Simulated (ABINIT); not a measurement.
# NaF (Villiaumite): G0W0 in ABINIT against the wavefunction cutoff in GW, part 2 of 2

Aim: move the wavefunction cutoff in GW of a G0W0 run on NaF (Villiaumite) over a wide range.

ABINIT 10.8.3; PBEsol and many-body steps on it, plane waves. Known limits of the many-body steps: not at the basis limit; coarse k mesh.

So far. Step 2 (Screening, 4×4×4 mesh, 26 bands, screening to 130.6 eV): Local fields lower ε∞ by 4 %. On a Γ-centred mesh this coarse the value itself is usually too large, while a short band sum pulls it down. Step 5 (19 Ha): The gap on the mesh goes from 6.18 eV to 10.43 eV, a correction of +4.25 eV.

## (7) 28.5 Ha

This step: G0W0 on PBEsol, plane waves, norm-conserving pseudopotentials.

run.abi reads:

```
acell 3*1.0 Angstrom
rprim 
  -0.000000000000 2.320000000000 2.320000000000
  2.320000000000 -0.000000000000 2.320000000000
  2.320000000000 2.320000000000 -0.000000000000
ntypat 2
znucl 11 9
natom 2
typat 1 2
xred 
  0.000000000000 0.000000000000 0.000000000000
  0.500000000000 0.500000000000 0.500000000000
pp_dirpath "pseudos"
pseudos "Na.upf, F.upf"
ecut 38
ngkpt 4 4 4
nshiftk 1
shiftk 0 0 0
kptopt 1
chksymbreak 0
istwfk *1
occopt 1
irdwfk 1
optdriver 4
nband 26
gwcalctyp 0
ecutsigx 28.5
symsigma 1
nkptgw 1
kptgw 
  0.0000000000 0.0000000000 0.0000000000
bdgw 
  6 12
ecuteps 4.8
irdscr 1
ppmodel 1
ecutwfn 28.5
indata_prefix "in"
outdata_prefix "out"
tmpdata_prefix "tmp"
```

Run with:

```
> OMP_NUM_THREADS=1 mpirun -n 4 abinit run.abi > log
```

What it wrote:

```text
.Version 10.8.3 of ABINIT. v10.8.2 released Aug 2026.

 Symmetries : space group Fm -3 m (#225); Bravais cF (face-center cubic)
[... echo of the input left out ...]
== DATASET  1 ==================================================================
-   mpi_nproc: 4, omp_nthreads: 1 (-1 if OMP is not activated)

--- !DatasetInfo
iteration_state: {dtset: 1, }
dimensions: {natom: 2, nkpt: 8, mband: 26, nsppol: 1, nspinor: 1, nspden: 1, mpw: 1243, }
cutoff_energies: {ecut:  28.5, pawecutdg:  -1.0, }
[...]
10  17.416  -7.368  -2.141  -2.691   0.910  -0.099  -5.060   2.308  19.725
       11  17.416  -7.368  -2.141  -2.691   0.910  -0.099  -5.060   2.308  19.725
       12  17.416  -7.368  -2.141  -2.691   0.910  -0.099  -5.060   2.308  19.725

== END DATASET(S) ==============================================================
================================================================================

 -outvars: echo values of variables after computation  --------
           etotal      0.0000000000E+00
            nband          26
             nkpt           8
          spgroup         225
 [... the other variables as echoed above ...]

 Calculation completed.
```

Wall time 1.7 s (4 MPI ranks of Arm Neoverse V2, shared host); peak memory 0.09 GiB; 6.5 s of CPU time.

Numbers from this step:

* G0W0 gap on the points computed: 10.54 eV
* starting gap on the mesh: 6.180 eV
* k of the valence top: 0, 0, 0
* k of the conduction bottom: 0, 0, 0
* least direct G0W0 gap on the computed points: 10.54 eV

Against the run before, the gap moves by +0.104 eV.

## (8) Screening, 4×4×4 mesh, 26 bands, screening to 130.6 eV

This step: RPA screening on PBEsol, plane waves, norm-conserving pseudopotentials.

Changes to run.abi since step 7:

```diff
@@ -23,16 +23,8 @@
 irdwfk 1
-optdriver 4
+optdriver 3
 nband 26
-gwcalctyp 0
-ecutsigx 28.5
-symsigma 1
-nkptgw 1
-kptgw 
-  0.0000000000 0.0000000000 0.0000000000
-bdgw 
-  6 12
 ecuteps 4.8
-irdscr 1
-ppmodel 1
-ecutwfn 28.5
+inclvkb 2
+awtr 1
+symchi 1
 indata_prefix "in"
```

What it wrote:

```text
.Version 10.8.3 of ABINIT. v10.8.2 released Aug 2026.

 Symmetries : space group Fm -3 m (#225); Bravais cF (face-center cubic)
[... echo of the input left out ...]
== DATASET  1 ==================================================================
-   mpi_nproc: 4, omp_nthreads: 1 (-1 if OMP is not activated)

--- !DatasetInfo
iteration_state: {dtset: 1, }
dimensions: {natom: 2, nkpt: 8, mband: 26, nsppol: 1, nspinor: 1, nspden: 1, mpw: 1917, }
cutoff_energies: {ecut:  38.0, pawecutdg:  -1.0, }
[...]
--------------------------------------------------------------------------------
[... chi0 elements left out ...]
 For q-point:  0.000010 0.000020 0.000030
  dielectric constant =   1.7966
  dielectric constant without local fields =   1.8673

  Average fulfillment of the sum rule on Im[epsilon] for q-point    1 :     21.34  [%]
[... wings left out ...]
  q-point number  2        q = ( 0.250000, 0.000000, 0.000000) [r.l.u.]
--------------------------------------------------------------------------------
[... chi0 elements left out ...]
  Average fulfillment of the sum rule on Im[epsilon] for q-point    2 :     37.57  [%]

 [... 6 further q-points ...]
```

Wall time 3 s (4 MPI ranks); peak memory 0.1 GiB; 12 s of CPU time.

This step gave:

- ε∞ with local fields, on this mesh, along the program's q direction: 1.797
- the same without local fields: 1.867
- plasma frequency: 29.72 eV
- plane waves in the screening matrix: 65

## (9) 38 Ha

This step: G0W0 on PBEsol, plane waves, norm-conserving pseudopotentials.

Changes to run.abi since step 8:

```diff
@@ -23,8 +23,15 @@
 irdwfk 1
-optdriver 3
+optdriver 4
 nband 26
+gwcalctyp 0
+ecutsigx 38
+symsigma 1
+nkptgw 1
+kptgw 
+  0.0000000000 0.0000000000 0.0000000000
+bdgw 
+  6 12
 ecuteps 4.8
-inclvkb 2
-awtr 1
-symchi 1
+irdscr 1
+ppmodel 1
 indata_prefix "in"
```

What it wrote:

```text
.Version 10.8.3 of ABINIT. v10.8.2 released Aug 2026.

 Symmetries : space group Fm -3 m (#225); Bravais cF (face-center cubic)
[... echo of the input left out ...]
== DATASET  1 ==================================================================
-   mpi_nproc: 4, omp_nthreads: 1 (-1 if OMP is not activated)

--- !DatasetInfo
iteration_state: {dtset: 1, }
dimensions: {natom: 2, nkpt: 8, mband: 26, nsppol: 1, nspinor: 1, nspden: 1, mpw: 1917, }
cutoff_energies: {ecut:  38.0, pawecutdg:  -1.0, }
[...]
10  17.416  -7.362  -2.141  -2.679   0.910  -0.099  -5.049   2.313  19.729
       11  17.416  -7.362  -2.141  -2.679   0.910  -0.099  -5.049   2.313  19.729
       12  17.416  -7.362  -2.141  -2.679   0.910  -0.099  -5.049   2.313  19.729

== END DATASET(S) ==============================================================
================================================================================

 -outvars: echo values of variables after computation  --------
           etotal      0.0000000000E+00
            nband          26
             nkpt           8
          spgroup         225
 [... the other variables as echoed above ...]

 Calculation completed.
```

Wall time 1.9 s (4 MPI ranks); peak memory 0.12 GiB; 7.2 s of CPU time.

This step gave:

```yaml
g0w0_gap_on_the_points_computed: 10.55 eV
starting_gap_on_the_mesh: 6.180 eV
k_of_the_valence_top: 0, 0, 0
k_of_the_conduction_bottom: 0, 0, 0
least_direct_g0w0_gap_on_the_computed_points: 10.55 eV
```

Against the run before, the gap moves by +0.015 eV.

## (10) Side by side

Times are wall times on 4 MPI ranks of Arm Neoverse V2, shared host, good to a factor of about two. A run's time includes the screening step that it read.

```csv
run,mesh,bands,screening cutoff (eV),DFT gap (eV),gap on the mesh (eV),direct (eV),ε∞ used,time
11.4 Ha,4×4×4,26,130.6,6.180,10.319,10.319,1.88,3.3 s
19 Ha,4×4×4,26,130.6,6.180,10.433,10.433,1.81,3.8 s
28.5 Ha,4×4×4,26,130.6,6.180,10.537,10.537,1.80,4.5 s
38 Ha,4×4×4,26,130.6,6.180,10.552,10.552,1.80,4.9 s
```

## (11) Results

| Property | Result |
| --- | --- |
| 11.4 Ha | 10.319 eV |
| 19 Ha | 10.433 eV |
| 28.5 Ha | 10.537 eV |
| 38 Ha | 10.552 eV |
| known limits | not at the basis limit; coarse k mesh |

**Reading.** The setting moved: wavefunction cutoff in GW. From 11.4 Ha to 38 Ha the gap moves by +0.23 eV. The last step still moves it by +0.015 eV. Bands and screening cutoff are coupled, so a series along one setting does not show full convergence. The exchange cutoff follows the wavefunction cutoff here. Bands and cutoff are finite, so the gap is not at the basis limit. The miss can reach some tenths of an eV and take either sign; the mesh is an error of its own. In the G0W0 runs levels were corrected at 1 k point alone, so a gap called «on the mesh» is the least over those, and an edge elsewhere would be missed. The 4×4×4 mesh is coarse for this cell, which bears on the long-range parts of exchange and screening.

[Paths, hosts, dates, memory and timing lines, banners, echoed tables and standing remarks are left out of the program output.]

[Logs are printed without paths, hosts, clocks, repeated set-up lines and the standing remarks that a program may print on its own settings, such as how far it seeks lower states.]

[Runs of the session that timed out or met a known fault of the program may be left out.]

[Hosts, paths, dates, database ids (printed as entryN), source tags and the programs' standing remarks are cut or masked in the printed files.]

[G0W0 gaps are taken among the corrected bands and points alone; a level outside them can change the order at an edge.]

[Where the unnamed code stands beside ABINIT at settings called matched, ABINIT's density can come from a denser mesh and the files from another edition; pairs whose starting gaps differed by over 0.03 eV were left out, so agreement reads better than it is.]
